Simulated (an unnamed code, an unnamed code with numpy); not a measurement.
# Band extrema and thermoelectric coefficients of CaC2, part 4 of 4

Aim: where do the bands of CaC2 have their extrema, how heavy are electrons and holes, and what Seebeck coefficient follows?

unnamed code; DFT PBEsol, scalar-relativistic, plane waves, PAW; PAW set soft_1.

So far. Step 5 (Bands over the whole zone): On this path the gap is indirect, 1.06 eV, with the valence top between Γ and M and the conduction bottom at X. The least direct gap is 2.17 eV. Step 8 (Effective masses): The refined gap is 1.055 eV, within a few meV of the value on the ground-state mesh.

## Step 9: Transport from the interpolated bands

The bands are interpolated by star functions and summed on a fine mesh. With rigid bands and one relaxation time τ, the Seebeck coefficient is free of τ and the conductivities scale with it.

This step: DFT PBEsol, scalar-relativistic, plane waves, PAW; PAW set soft_1 (unnamed code with numpy post-processing).

This step gave:

| Property | Result |
| --- | --- |
| hole density-of-states mass at 300 K | 3.86 m_e, all valleys |
| electron density-of-states mass at 300 K | 0.848 m_e, all valleys; rough where light |
| gap used | 1.055 eV |

Rigid bands, constant relaxation time; rows that the mesh does not resolve are left out; y agrees with x. Transport, by row, the first 40 of 48 rows:

| T (K) | doping (cm^-3, + holes) | mu - E_VBM (eV) | S x (uV/K) | S z (uV/K) | sigma/tau x (1/(Ω m s)) | sigma/tau z (1/(Ω m s)) | kappa_e/tau x (W/(m K s)) | kappa_e/tau z (W/(m K s)) | S² sigma/tau x (W/(m K² s)) | S² sigma/tau z (W/(m K² s)) | R_H, B along z (cm³/C) | Lorenz number (1e-8 V²/K²) | conductivity mass (m_e) | minority/majority carriers | mean S with tau ~ 1/DOS (uV/K) |
| --- | --- | --- | --- | --- | --- | --- | --- | --- | --- | --- | --- | --- | --- | --- | --- |
| 300 | -1.00e21 | 1.468 | -26.2 | -25.5 | 4.75e19 | 7.93e19 | 3.43e14 | 5.72e14 | 3.27e10 | 5.15e10 | -0.00391 | 2.41 | 0.485 | 4.20e-26 | -15 |
| 300 | -3.00e20 | 1.243 | -56.2 | -55.4 | 1.51e19 | 2.53e19 | 1.04e14 | 1.76e14 | 4.75e10 | 7.76e10 | -0.0129 | 2.31 | 0.458 | 8.20e-22 | -36.1 |
| 300 | -1.00e20 | 1.141 | -107.5 | -103.4 | 5.10e18 | 8.88e18 | 3.27e13 | 5.70e13 | 5.89e10 | 9.50e10 | -0.0386 | 2.14 | 0.443 | 1.30e-19 | -74.4 |
| 300 | -3.00e19 | 1.08 | -188.5 | -182.8 | 1.54e18 | 2.77e18 | 9.11e12 | 1.61e13 | 5.46e10 | 9.26e10 | -0.13 | 1.96 | 0.434 | 4.50e-18 | -146.4 |
| 300 | -1.00e19 | 1.042 | -275.9 | -269.7 | 5.12e17 | 9.37e17 | 2.92e12 | 5.21e12 | 3.89e10 | 6.81e10 | -0.39 | 1.88 | 0.431 | 5.80e-17 | -230.2 |
| 300 | -3.00e18 | 1.008 | -377.1 | -370.7 | 1.53e17 | 2.82e17 | 8.61e11 | 1.54e12 | 2.18e10 | 3.88e10 | -1.3 | 1.85 | 0.43 | 7.40e-16 | -329.9 |
| 300 | -1.00e18 | 0.9787 | -471 | -464.5 | 5.11e16 | 9.43e16 | 2.86e11 | 5.11e11 | 1.13e10 | 2.04e10 | -3.89 | 1.84 | 0.43 | 6.90e-15 | -423.3 |
| 300 | -1.00e17 | 0.9188 | -669.1 | -662.6 | 5.11e15 | 9.44e15 | 2.85e10 | 5.10e10 | 2.29e9 | 4.14e9 | -38.9 | 1.83 | 0.43 | 7.00e-13 | -621.2 |
| 300 | 1.00e17 | 0.1952 | 845.6 | 869.4 | 1.23e15 | 7.61e14 | 5.92e9 | 4.58e9 | 8.78e8 | 5.75e8 | 62.3 | 1.7 | 2.63 | 7.00e-13 | 827.1 |
| 300 | 1.00e18 | 0.1356 | 647.2 | 671 | 1.23e16 | 7.61e15 | 5.92e10 | 4.58e10 | 5.14e9 | 3.43e9 | 6.23 | 1.7 | 2.63 | 7.00e-15 | 628.7 |
| 300 | 3.00e18 | 0.1071 | 552.5 | 576.4 | 3.68e16 | 2.28e16 | 1.78e11 | 1.38e11 | 1.12e10 | 7.59e9 | 2.08 | 1.7 | 2.63 | 7.70e-16 | 534.2 |
| 300 | 1.00e19 | 0.0756 | 448.9 | 472.9 | 1.23e17 | 7.62e16 | 5.94e11 | 4.60e11 | 2.47e10 | 1.71e10 | 0.623 | 1.71 | 2.63 | 6.90e-17 | 430.8 |
| 300 | 3.00e19 | 0.0461 | 354.7 | 379.1 | 3.68e17 | 2.30e17 | 1.80e12 | 1.39e12 | 4.63e10 | 3.30e10 | 0.208 | 1.72 | 2.63 | 7.30e-18 | 337.2 |
| 300 | 1.00e20 | 0.0111 | 252.5 | 277.9 | 1.22e18 | 7.78e17 | 6.13e12 | 4.74e12 | 7.79e10 | 6.01e10 | 0.0623 | 1.76 | 2.62 | 5.70e-19 | 236.9 |
| 300 | 3.00e20 | -0.0286 | 162.7 | 189.2 | 3.64e18 | 2.46e18 | 1.95e13 | 1.53e13 | 9.62e10 | 8.81e10 | 0.0208 | 1.86 | 2.61 | 4.10e-20 | 150.3 |
| 300 | 1.00e21 | -0.1018 | 78.8 | 101.6 | 1.17e19 | 9.84e18 | 7.36e13 | 6.51e13 | 7.29e10 | 1.02e11 | 0.0062 | 2.12 | 2.54 | 7.20e-22 | 69.5 |
| 600 | -1.00e21 | 1.463 | -51.8 | -50.8 | 4.73e19 | 7.88e19 | 6.61e14 | 1.10e15 | 1.27e11 | 2.04e11 | -0.00391 | 2.33 | 0.487 | 2.40e-13 | -30.8 |
| 600 | -3.00e20 | 1.232 | -105 | -103.8 | 1.49e19 | 2.51e19 | 1.90e14 | 3.22e14 | 1.64e11 | 2.70e11 | -0.0129 | 2.13 | 0.462 | 6.90e-11 | -72.5 |
| 600 | -1.00e20 | 1.117 | -177.7 | -174.2 | 5.04e18 | 8.66e18 | 5.98e13 | 1.03e14 | 1.59e11 | 2.63e11 | -0.0386 | 1.98 | 0.451 | 1.90e-9 | -135.8 |
| 600 | -3.00e19 | 1.033 | -272.2 | -267.5 | 1.52e18 | 2.65e18 | 1.73e13 | 3.01e13 | 1.13e11 | 1.90e11 | -0.129 | 1.89 | 0.446 | 3.30e-8 | -225.2 |
| 600 | -1.00e19 | 0.9699 | -364.1 | -358.9 | 5.07e17 | 8.90e17 | 5.69e12 | 9.91e12 | 6.72e10 | 1.15e11 | -0.387 | 1.86 | 0.444 | 3.30e-7 | -315.4 |
| 600 | -3.00e18 | 0.9053 | -466.8 | -461.5 | 1.52e17 | 2.68e17 | 1.70e12 | 2.96e12 | 3.32e10 | 5.70e10 | -1.29 | 1.85 | 0.443 | 3.90e-6 | -417.6 |
| 600 | -1.00e18 | 0.8479 | -561.2 | -555.9 | 5.08e16 | 8.92e16 | 5.67e11 | 9.87e11 | 1.60e10 | 2.76e10 | -3.87 | 1.85 | 0.443 | 3.50e-5 | -511.8 |
| 600 | -1.00e17 | 0.7287 | -757.4 | -753.1 | 5.10e15 | 8.96e15 | 6.84e10 | 1.08e11 | 2.92e9 | 5.08e9 | -38.5 | 2.13 | 0.443 | 0.0035 | -709.5 |
| 600 | 1.00e17 | 0.4365 | 885.1 | 881.5 | 1.20e15 | 9.65e14 | 6.09e10 | 9.96e10 | 9.41e8 | 7.50e8 | 57.6 | 11 | 2.52 | 0.0035 | 628.5 |
| 600 | 1.00e18 | 0.3176 | 718.9 | 754.2 | 1.18e16 | 9.31e15 | 1.17e11 | 1.23e11 | 6.09e9 | 5.30e9 | 6.21 | 1.81 | 2.57 | 3.50e-5 | 699.3 |
| 600 | 3.00e18 | 0.2607 | 624.6 | 660.2 | 3.54e16 | 2.79e16 | 3.38e11 | 3.44e11 | 1.38e10 | 1.22e10 | 2.07 | 1.72 | 2.57 | 3.90e-6 | 607.4 |
| 600 | 1.00e19 | 0.1981 | 520.9 | 556.6 | 1.18e17 | 9.32e16 | 1.12e12 | 1.14e12 | 3.20e10 | 2.89e10 | 0.621 | 1.71 | 2.57 | 3.50e-7 | 504.1 |
| 600 | 3.00e19 | 0.1404 | 426.4 | 462.1 | 3.53e17 | 2.80e17 | 3.37e12 | 3.43e12 | 6.42e10 | 5.99e10 | 0.207 | 1.72 | 2.57 | 3.80e-8 | 409.7 |
| 600 | 1.00e20 | 0.0749 | 323.3 | 358.8 | 1.17e18 | 9.46e17 | 1.14e13 | 1.16e13 | 1.23e11 | 1.22e11 | 0.0621 | 1.74 | 2.57 | 3.20e-9 | 306.9 |
| 600 | 3.00e20 | 0.0089 | 230.6 | 265.7 | 3.50e18 | 2.93e18 | 3.50e13 | 3.64e13 | 1.86e11 | 2.07e11 | 0.0207 | 1.79 | 2.56 | 3.00e-10 | 214.7 |
| 600 | 1.00e21 | -0.0867 | 135.1 | 167.8 | 1.13e19 | 1.08e19 | 1.25e14 | 1.41e14 | 2.07e11 | 3.03e11 | 0.00617 | 1.95 | 2.53 | 1.40e-11 | 119.3 |
| 900 | -1.00e21 | 1.454 | -76 | -74.9 | 4.70e19 | 7.82e19 | 9.45e14 | 1.57e15 | 2.72e11 | 4.38e11 | -0.00391 | 2.23 | 0.491 | 5.70e-9 | -47.3 |
| 900 | -3.00e20 | 1.212 | -143.9 | -142.3 | 1.47e19 | 2.48e19 | 2.69e14 | 4.52e14 | 3.05e11 | 5.02e11 | -0.0129 | 2.03 | 0.467 | 4.30e-7 | -104.7 |
| 900 | -1.00e20 | 1.079 | -225 | -222.3 | 4.98e18 | 8.47e18 | 8.59e13 | 1.46e14 | 2.52e11 | 4.18e11 | -0.0387 | 1.92 | 0.459 | 7.20e-6 | -179.6 |
| 900 | -3.00e19 | 0.9673 | -323.5 | -320 | 1.50e18 | 2.57e18 | 2.53e13 | 4.33e13 | 1.57e11 | 2.63e11 | -0.129 | 1.87 | 0.455 | 1.00e-4 | -275 |
| 900 | -1.00e19 | 0.877 | -416.2 | -412.7 | 5.01e17 | 8.62e17 | 8.61e12 | 1.46e13 | 8.69e10 | 1.47e11 | -0.387 | 1.9 | 0.454 | 9.70e-4 | -367.1 |
| 900 | -3.00e18 | 0.7826 | -515.1 | -512.9 | 1.52e17 | 2.62e17 | 3.35e12 | 5.17e12 | 4.04e10 | 6.89e10 | -1.27 | 2.33 | 0.453 | 0.011 | -468.7 |
| 900 | -1.00e18 | 0.7028 | -577.7 | -586.3 | 5.57e16 | 9.51e16 | 3.18e12 | 3.86e12 | 1.86e10 | 3.27e10 | -3.39 | 5.5 | - | 0.084 | -553.6 |
| 900 | -1.00e17 | 0.619 | -478.7 | -561.9 | 2.16e16 | 3.49e16 | 6.18e12 | 6.83e12 | 4.96e9 | 1.10e10 | -7.26 | 27.3 | - | 0.73 | -621.5 |

Mean of the diagonal. The Seebeck coefficient by p-type doping:

| p-type doping (cm^-3) | 300 K (μV/K) | 600 K (μV/K) | 900 K (μV/K) |
| --- | --- | --- | --- |
| 1.0e17 | 854 | 884 | -402 |
| 1.0e18 | 655 | 731 | 264 |
| 3.0e18 | 560 | 636 | 589 |
| 1.0e19 | 457 | 533 | 570 |
| 3.0e19 | 363 | 438 | 484 |
| 1.0e20 | 261 | 335 | 382 |
| 3.0e20 | 172 | 242 | 288 |
| 1.0e21 | 86.4 | 146 | 189 |

The density of states has structure finer than the step of the table below, so its rows give means over 0.1 eV, whole bins alone (the curve runs from -1.5 to 2.54 eV). Peaks (eV: height): -1.24: 2.26, -0.54: 2.54.

The density of states by energy, zero at the valence-band maximum; means over each step:

| energy (eV) | density of states (states/eV/cell) |
| --- | --- |
| -1.4 | 0.968 |
| -1.3 | 1.10 |
| -1.2 | 1.93 |
| -1.1 | 1.93 |
| -1.0 | 1.85 |
| -0.9 | 2.00 |
| -0.8 | 2.31 |
| -0.7 | 2.39 |
| -0.6 | 2.48 |
| -0.5 | 2.01 |
| -0.4 | 1.13 |
| -0.3 | 0.837 |
| -0.2 | 0.686 |
| -0.1 | 0.540 |
| 0.0 | 0.184 |
| 0.1 | 0 |
| 0.2 | 0 |
| 0.3 | 0 |
| 0.4 | 0 |
| 0.5 | 0 |
| 0.6 | 0 |
| 0.7 | 0 |
| 0.8 | 0 |
| 0.9 | 0 |
| 1.0 | 7.5e-4 |
| 1.1 | 0.0469 |
| 1.2 | 0.0954 |
| 1.3 | 0.128 |
| 1.4 | 0.157 |
| 1.5 | 0.185 |
| 1.6 | 0.209 |
| 1.7 | 0.236 |
| 1.8 | 0.262 |
| 1.9 | 0.285 |
| 2.0 | 0.311 |
| 2.1 | 0.337 |
| 2.2 | 0.365 |
| 2.3 | 0.393 |
| 2.4 | 0.422 |

The hot, lightly doped rows show conduction by both carriers. Its onset is set by the gap, which a semilocal level does not get right.

Settings: bands on 16×16×16 points, 2114 star functions (5 a point), sums on 96×96×112; no shift of the gap.

The thermal density-of-states mass of electrons, 0.85 mₑ, agrees with 0.83 mₑ from the curvature and the valley count.

## Step 10: What came out

```yaml
gap: 1.055 eV, indirect
valence_band_maximum: Γ–M at 0.81
conduction_band_minimum: X
electron_masses_m: 0.307, 0.33, 1.42
electron_valleys: 2
hole_masses_m: 2.23, 2.23, 2.75
hole_valleys: 2
seebeck_coefficient_at_300_k_n_type_1e19_cm_minus3_x_y_z: -276, -276, -270 µV/K
seebeck_coefficient_at_300_k_p_type_1e19_cm_minus3_x_y_z: 449, 449, 473 µV/K
```

What this shows: CaC2 has an indirect gap of 1.06 eV at this level, from Γ–M at 0.81 to X, with conductivity masses of 0.43 mₑ (from the curvature) for electrons and 2.4 mₑ for holes. The conduction valley is strongly anisotropic: its heaviest mass is 4.6 times its lightest. At 1e20 cm⁻³ and 300 K the power factor over τ is about equal for electrons and holes. At low doping and high temperature, carriers excited across this gap cut the Seebeck coefficient and raise the Lorenz number. Between 1e17 and 1e18 cm⁻³ the Seebeck coefficient of holes falls by 198 µV/K, the (k/e) ln 10 = 198 µV/K a decade of a non-degenerate gas. Semilocal functionals usually give gaps that are too small, and light masses that are too light along with them. Principal masses come from a fit over all directions and scatter against single directions by up to about 15 % where the bands are not parabolic. The PAW files were made for PBE, whichever functional acts on the valence electrons.

Measured cost of this study's runs, whether or not they are used above (unnamed code, PBEsol, CaC2, 3 atoms, cutoff 420 eV), all on 4 threads of Arm Neoverse V1, shared host:

| run | k-mesh | dense mesh | runs | wall time |
| --- | --- | --- | --- | --- |
| SCF | 6×6×6 | – | 1 | 0.56 s |
| cell relaxation | 10×10×10 | – | 2 | 4.5 to 7.5 s each |
| SCF, dense-mesh levels and bands, from a saved state | 10×10×10 | 16×16×16 | 1 | 3.8 s |
| SCF and states at listed k-points, from a saved state | 10×10×10 | – | 3 | 1.6 to 2.5 s each |

Each time is that of one step. Some steps read the files of earlier runs, which need not all be listed here.

[Launcher and loader lines and one remark on files are left out of these logs.]

[Logs are printed without paths, hosts, clocks, repeated set-up lines and the standing remarks that a program may print on its own settings, such as how far it seeks lower states.]

[Hosts, paths, dates, database ids (printed as entryN), source tags and the programs' standing remarks are cut or masked in the printed files.]
